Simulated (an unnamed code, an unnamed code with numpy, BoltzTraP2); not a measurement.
**What limits the mobility in C (Diamond)**

Aim: how strongly do carriers in C (Diamond) couple to the lattice, and what mobility can be expected?

Program: the unnamed code. Level of theory: DFT PBEsol, scalar-relativistic, plane waves, PAW. Results are calculated unless marked as measured.

**Measured values to reproduce.**

For C, diamond (mosaic (100) single crystal grown by microwave plasma CVD with nitrogen addition, plasma-assisted polished area), “Damage-free highly efficient plasma-assisted polishing of a 20-mm square large mosaic single crystal diamond substrate” (2020, pmc:7655941) gives, by confocal micro-Raman, 532 nm excitation: Raman mode (first-order diamond Raman line (zone-centre optical phonon), average …) 1332.9 cm⁻¹ [average over several points on polished mosaic CVD crystal; slightly shifted and …].

Report form: the programs' logs are mostly left out.

## (1) Starting point

It takes space group Fd-3m (No. 227, cubic). The conventional cell has a = 3.567 Å, b = 3.567 Å, c = 3.567 Å, α = 90.00°, β = 90.00°, γ = 90.00°. C has 4 C at 1.54 Å nearest.

## (2) Run at the given cell

The cell keeps its given size, so that the results do not carry the functional's error in volume. Symmetry or small forces leave the ions in place.

File input.yaml:

```yaml
crystal:
  lattice:
    - [0.0, 1.78337, 1.78337]
    - [1.78337, 0.0, 1.78337]
    - [1.78337, 1.78337, 0.0]
  atoms:
    - { symbol: C, position: [0.5, 0.5, 0.5] }
    - { symbol: C, position: [0.75, 0.75, 0.75] }
kpoints:
  mp_grid: { grid: [12, 12, 12] }
hamiltonian:
  xc: pbesol
scf:
  occupations: { method: gaussian, width: 0.02 }
output:
  forces: true
  stress: true
  eigenvalues: true
  populations: true
  write_density: true
  write_potential: true
  elf: true
  volumetric_format: npy
```

The run is started by

```bash
> dft run input.yaml --threads 4 --pin off --max-ram 9216MiB --backend cpu --events-out ev --progress --plain --runs-dir out
```

Elapsed: 0.27 s, on 4 threads of Intel Xeon Platinum 8559C (Emerald Rapids), shared host; peak memory 0.32 GiB; 0.61 s of CPU time.

Numbers from this step:

```
free energy                         : -493.3341 eV
pressure                            : -4.800 GPa
energy per atom                     : -246.6671 eV
volume per atom                     : 5.672 Å³
VBM k                               : 0, 0, 0
CBM k                               : 0, 0.3333, 0.3333
gap on the ground-state mesh        : 4.040 eV
direct gap on the ground-state mesh : 5.540 eV
```

At this level the gap is 4.04 eV on the k-mesh of the self-consistent run, which can miss the band edges.

## (3) Curvature at the band edges

The curvature is taken from levels at small steps around each extremum, in 13 directions and at two step lengths.

input.yaml, the sections that differ from step 2:

```yaml
scf:
  occupations: { method: gaussian, width: 0.01 }
  n_extra_bands: 8
output:
  eigenvalues: true
  eigenstates:
    kpoints:
      - [0.0, 0.367020809, 0.367020809]
      - [0.0, 0.369291466, 0.369291466]
      - [0.002270657, 0.367020809, 0.369291466]
      - [0.002270657, 0.369291466, 0.367020809]
      - [0.001605597, 0.368626406, 0.370232003]
      - [-0.001605597, 0.368626406, 0.367020809]
      - [0.001605597, 0.370232003, 0.368626406]
      - [-0.001605597, 0.367020809, 0.368626406]
      [... 98 more points cut here ...]
checkpoint:
  read: start.run
  write: ck
  compress: false
  write_wavefunctions: false
  write_every: 100000
# crystal, kpoints, hamiltonian: as in step 2
```

The job ended after 0.37 s (4 threads; peak memory 0.3 GiB; 0.9 s of CPU time).

This step gave:

* gap: 4.008 eV
* least direct gap at the extrema: 5.54 eV

Principal masses from central differences at 0.008 and 0.03 1/Å; none where several bands meet, where no mass tensor could be fitted or where the gap at the point is too small for a parabola. Band extrema:

| band | point | k1 | k2 | k3 | valleys in the zone | degeneracy | E - E_VBM (eV) | direct gap there (eV) | m1 (m_e) | m2 (m_e) | m3 (m_e) | DOS mass of one valley (m_e) | conductivity mass (m_e) | non-parabolicity (1/eV) |
| --- | --- | --- | --- | --- | --- | --- | --- | --- | --- | --- | --- | --- | --- | --- |
| conduction | Γ-X 0.73 | 0 | 0.367 | 0.367 | 6 | 1 | 4.008 | 9.716 | 0.286 | 0.286 | 1.61 | 0.51 | 0.395 | - |
| valence | Γ | 0 | 0 | 0 | 1 | 3 | 0 | 5.54 | - | - | - | - | - | - |

The refined gap is 4.008 eV, 32 meV under the value on the ground-state mesh, which misses an extremum. The valence top is threefold here, which spin–orbit coupling would split.

## (4) Deformation potentials

Levels of different cells share no zero. Differences between bands need none; single edges are taken against the potential at the nuclei.

This step: DFT PBEsol, scalar-relativistic, plane waves, PAW (unnamed code with numpy post-processing).

Numbers from this step:

- bulk modulus: 432.1 GPa
- conduction volume potential: -0.645 eV, from the electrostatic potential at the nuclei
- valence volume potential: 1.635 eV, from the electrostatic potential at the nuclei
- C11: 1046 GPa
- C12: 125.2 GPa
- C44: 558.6 GPa
- shear deformation potential b: -5.02 eV (Bir-Pikus, valence band at Γ)
- shear deformation potential d: -1.784 eV (Bir-Pikus, valence band at Γ)
- Ξu of the Δ valleys: 23.70 eV, Herring-Vogt Xi_u of that conduction valley
- effective acoustic potentials: 14.58, 7.79 eV, electrons and holes, as the scattering model takes them: the volume part, with a shear part where a uniaxial potential or b and d were obtained; below cubic symmetry the r.m.s. over the strain directions that were run, each counted once
- volume deformation potential of the gap: -2.28 eV, dE_gap/dlnV
- pressure coefficient of the gap: 5.3 meV/GPa

Central differences at +-0.005; hydro per unit volume strain; trig: xy = yz = xz; mean over a degenerate set; potential at the nuclei: smooth potential under a Gaussian of 0.2 Å, mean over atoms; neither reference gives absolute potentials. Deformation, by row:

| strain | band | point | kx (Å⁻¹) | ky (Å⁻¹) | kz (Å⁻¹) | dE/d(strain), from the electrostatic potential at the nuclei (eV) | the same from the deepest semicore band (eV) | lowest branch less the mean (eV) | highest branch less the mean (eV) |
| --- | --- | --- | --- | --- | --- | --- | --- | --- | --- |
| hydro | conduction | Γ-X 0.73 | 1.293 | 0 | 0 | -0.645 | - | - | - |
| hydro | valence | Γ | 0 | 0 | 0 | 1.635 | - | 0 | 0 |
| zz | conduction | Γ-X 0.73 | 1.293 | 0 | 0 | -8.543 | - | - | - |
| zz | conduction | Γ-X 0.73 | 0 | 0 | 1.293 | 15.16 | - | - | - |
| zz | valence | Γ | 0 | 0 | 0 | 1.638 | - | -10.04 | 5.02 |
| trig | conduction | Γ-X 0.73 | 1.293 | 0 | 0 | 0.071 | - | - | - |
| trig | valence | Γ | 0 | 0 | 0 | -0.105 | - | -6.181 | 3.091 |

One per cent more volume, by uniform scaling, moves the gap of 4.01 eV by -23 meV.

## (5) Linear response at Γ

The response to fields and displacements at Γ gives ε∞, the Born charges and the optical modes.

This step: DFT PBEsol, scalar-relativistic, plane waves, PAW (unnamed code).

input.yaml, the sections that differ from step 3:

```yaml
scf:
  occupations: { method: fixed }
output:
  eigenvalues: true
phonons:
  method: dfpt
  dielectric: true
  rigid_motions: translations
# crystal, kpoints, hamiltonian: as in step 3
# checkpoint: removed
```

Run time: 4.3 s. Hardware: 4 threads; peak memory 0.5 GiB; 15 s of CPU time.

Numbers from this step:

| Quantity | Value |
| --- | --- |
| Γ frequencies | 0, 0, 0, 1292, 1292, 1292 cm⁻¹ (negative: imaginary), no LO-TO term |
| point group | m-3m |

ε∞:

```
5.89 0.00 0.00
0.00 5.89 0.00
0.00 0.00 5.89
```

ε₀ (ions relaxed, fixed cell):

```
5.89 0.00 0.00
0.00 5.89 0.00
0.00 0.00 5.89
```

The Born charge (rows field, columns displacement) vanishes on all sites.

Transverse modes. No line of the infrared spectrum has any intensity.

No LO-TO term; unit eigenvectors of the mass-weighted matrix. Modes at Γ:

| mode | frequency (cm⁻¹) | symmetry |
| --- | --- | --- |
| 1 | 0.0 | T1u |
| 2 | 0.0 | T1u |
| 3 | 0.0 | T1u |
| 4 | 1292.0 | T2g |
| 5 | 1292.0 | T2g |
| 6 | 1292.0 | T2g |

Displacements in mode 5 (1292.0 cm⁻¹), the largest set to 1:
```
C1   0.00  0.00  1.00
C2   0.00  0.00 -1.00
```

The ions add nothing to the dielectric constant, as no mode carries a dipole.

## (6) Models fed with these numbers

The masses and dielectric data now enter closed formulas: Feynman's polaron for polar coupling, and, with the potentials and the stiffness, relaxation times for acoustic, polar and impurity scattering.

This step: DFT PBEsol, scalar-relativistic, plane waves, PAW (unnamed code with numpy post-processing).

This step gave:

```
electron hydrogenic level : 155 meV, effective-mass donor or acceptor, conductivity mass and static constant
electron bohr radius      : 7.89 Å
hole hydrogenic level     : 171 meV, effective-mass donor or acceptor, conductivity mass and static constant
hole bohr radius          : 7.14 Å
Wannier exciton binding   : 81.4, 81.4 meV, with eps_inf and with eps_static
```

Parabolic valleys, relaxation times added by rate. Electrons at 300 K, model:

| n = N_ionised (cm^-3) | mobility (cm²/Vs) | \|S\| (uV/K) | conductivity (S/cm) | power factor (uW/cm K²) |
| --- | --- | --- | --- | --- |
| 1.00e15 | 2030 | 1124 | 0.326 | 0.412 |
| 1.00e16 | 1560 | 949 | 2.5 | 2.25 |
| 1.00e17 | 822 | 790 | 13.2 | 8.22 |
| 1.00e18 | 297 | 624 | 47.5 | 18.5 |
| 1.00e19 | 135 | 406 | 217 | 35.7 |
| 1.00e20 | 138 | 173 | 2200 | 65.8 |

Parabolic valleys, relaxation times added by rate. Holes at 300 K, model:

| n = N_ionised (cm^-3) | mobility (cm²/Vs) | \|S\| (uV/K) | conductivity (S/cm) | power factor (uW/cm K²) |
| --- | --- | --- | --- | --- |
| 1.00e15 | 5910 | 1073 | 0.947 | 1.09 |
| 1.00e16 | 3510 | 912 | 5.63 | 4.68 |
| 1.00e17 | 1260 | 759 | 20.1 | 11.6 |
| 1.00e18 | 328 | 579 | 52.6 | 17.6 |
| 1.00e19 | 129 | 350 | 206 | 25.3 |
| 1.00e20 | 87.5 | 135 | 1400 | 25.6 |

300 K, model. Mobility against carriers; values in cm²/Vs:

| carriers (cm^-3) | electron, mobility | hole, mobility |
| --- | --- | --- |
| 1.0e15 | 2030 | 5910 |
| 1.0e16 | 1560 | 3510 |
| 1.0e17 | 822 | 1260 |
| 1.0e18 | 297 | 328 |
| 1.0e19 | 135 | 129 |
| 1.0e20 | 138 | 87.5 |

Models at n = N_ionised = 1e16 cm^-3; no intervalley or optical deformation scattering. Table of electron mobility by temperature; values in cm²/Vs:

| temperature (K) | acoustic | impurity | total |
| --- | --- | --- | --- |
| 100 | 11700 | 4070 | 2390 |
| 150 | 6370 | 6440 | 2360 |
| 200 | 4140 | 9020 | 2100 |
| 300 | 2250 | 14700 | 1560 |
| 400 | 1460 | 21000 | 1160 |
| 500 | 1050 | 27700 | 898 |
| 700 | 632 | 42500 | 583 |

Models at n = N_ionised = 1e16 cm^-3; no intervalley or optical deformation scattering. Hole mobility against temperature; values in cm²/Vs:

| temperature (K) | acoustic | impurity | total |
| --- | --- | --- | --- |
| 100 | 39300 | 3640 | 2980 |
| 150 | 21400 | 5750 | 3660 |
| 200 | 13900 | 8060 | 3840 |
| 300 | 7560 | 13100 | 3510 |
| 400 | 4910 | 18700 | 2960 |
| 500 | 3510 | 24700 | 2460 |
| 700 | 2120 | 37900 | 1730 |

Formulas: α = (e²/4πε₀ħ)(1/ε∞ − 1/ε₀)√(m/2ħω) with the density-of-states mass of one valley; Feynman's variational v and w at temperature (Ōsaka), with Hellwarth's mobility on the conductivity mass; acoustic rate ∝ D² kT g(E)/C; Brooks–Herring impurities; elastic rates added at each energy, and the polar term solved with its in-scattering on Rode's ladder of energies E ± ħω; hydrogenic level 13.6 eV · m/ε₀² on the conductivity mass.

The models took:

| Quantity | Value |
| --- | --- |
| masses from | DFT PBEsol, scalar-relativistic, plane waves, PAW  |
| coupling from | DFT PBEsol, scalar-relativistic, plane waves, PAW  |
| ε∞ | 5.885  |
| ε static | 5.885  |
| longitudinal modulus | 1124 GPa |
| potential reference | electrostatic potential at the nuclei  |
| electron DOS mass | 0.51 m_e, one valley and band |
| electron conductivity mass | 0.395 m_e |
| electron valleys or bands | 6  |
| electron deformation potential | 14.58 eV (0.5 at least) |
| hole DOS mass | 0.49 m_e, one valley and band |
| hole conductivity mass | 0.436 m_e |
| hole valleys or bands | 3  |
| hole deformation potential | 7.79 eV (0.5 at least) |

## (7) Results

* electron mobility, model, 300 K, 1e17 cm⁻³: 822 cm²/Vs
* hole mobility, model, 300 K, 1e17 cm⁻³: 1260 cm²/Vs
* electron hydrogenic level: 155 meV, effective-mass donor or acceptor, conductivity mass and static constant
* electron bohr radius: 7.89 Å
* hole hydrogenic level: 171 meV, effective-mass donor or acceptor, conductivity mass and static constant
* hole bohr radius: 7.14 Å
* Wannier exciton binding: 81.4, 81.4 meV, with eps_inf and with eps_static

What this shows: For electrons at 300 K and 1e16 cm⁻³ the acoustic scattering limits the model's mobility. For holes at 300 K and 1e16 cm⁻³ the acoustic scattering limits the model's mobility. The crystal has no polar mode, so only acoustic and impurity scattering are counted; intervalley and optical deformation scattering would lower the mobility. These are closed-form models on parabolic, isotropic bands, good for trends. They leave out intervalley, optical deformation and piezoelectric scattering, so where polar coupling is weak the mobilities can be several times too high, for holes up to ten times. Semilocal functionals usually give gaps that are too small, and light masses that are too light along with them. The cell is held at the given size, where this functional leaves a pressure of -4.8 GPa; gaps, masses and elastic constants belong to that cell. Without spin–orbit coupling the valence top is threefold; the coupling would split off one band and change the heavy-hole masses.

Comparison with the measured values:

| quantity | measured | PBEsol |
| --- | --- | --- |
| Raman mode, first-order diamond Raman … (cm⁻¹) | 1332.9 | 1292 (-3.1 %) |

Measured values from pmc:7655941 (2020).

How well it matches: The Raman mode is off by -3.1 %: fair agreement. The grades are ours: good and fair within 3 and 7 % for the Raman mode. 1 further measured lines are left out: they lack a usable label, or no computed mode of their label or degeneracy could be paired (by label, or within 15 % without labels). Zero-point motion and thermal motion are not in the computed Raman mode.

[Launcher and loader lines and one remark on files are left out of these logs.]

[Logs are printed without paths, hosts, clocks, repeated set-up lines and the standing remarks that a program may print on its own settings, such as how far it seeks lower states.]

[Hosts, paths, dates, database ids (printed as entryN), source tags and the programs' standing remarks are cut or masked in the printed files.]
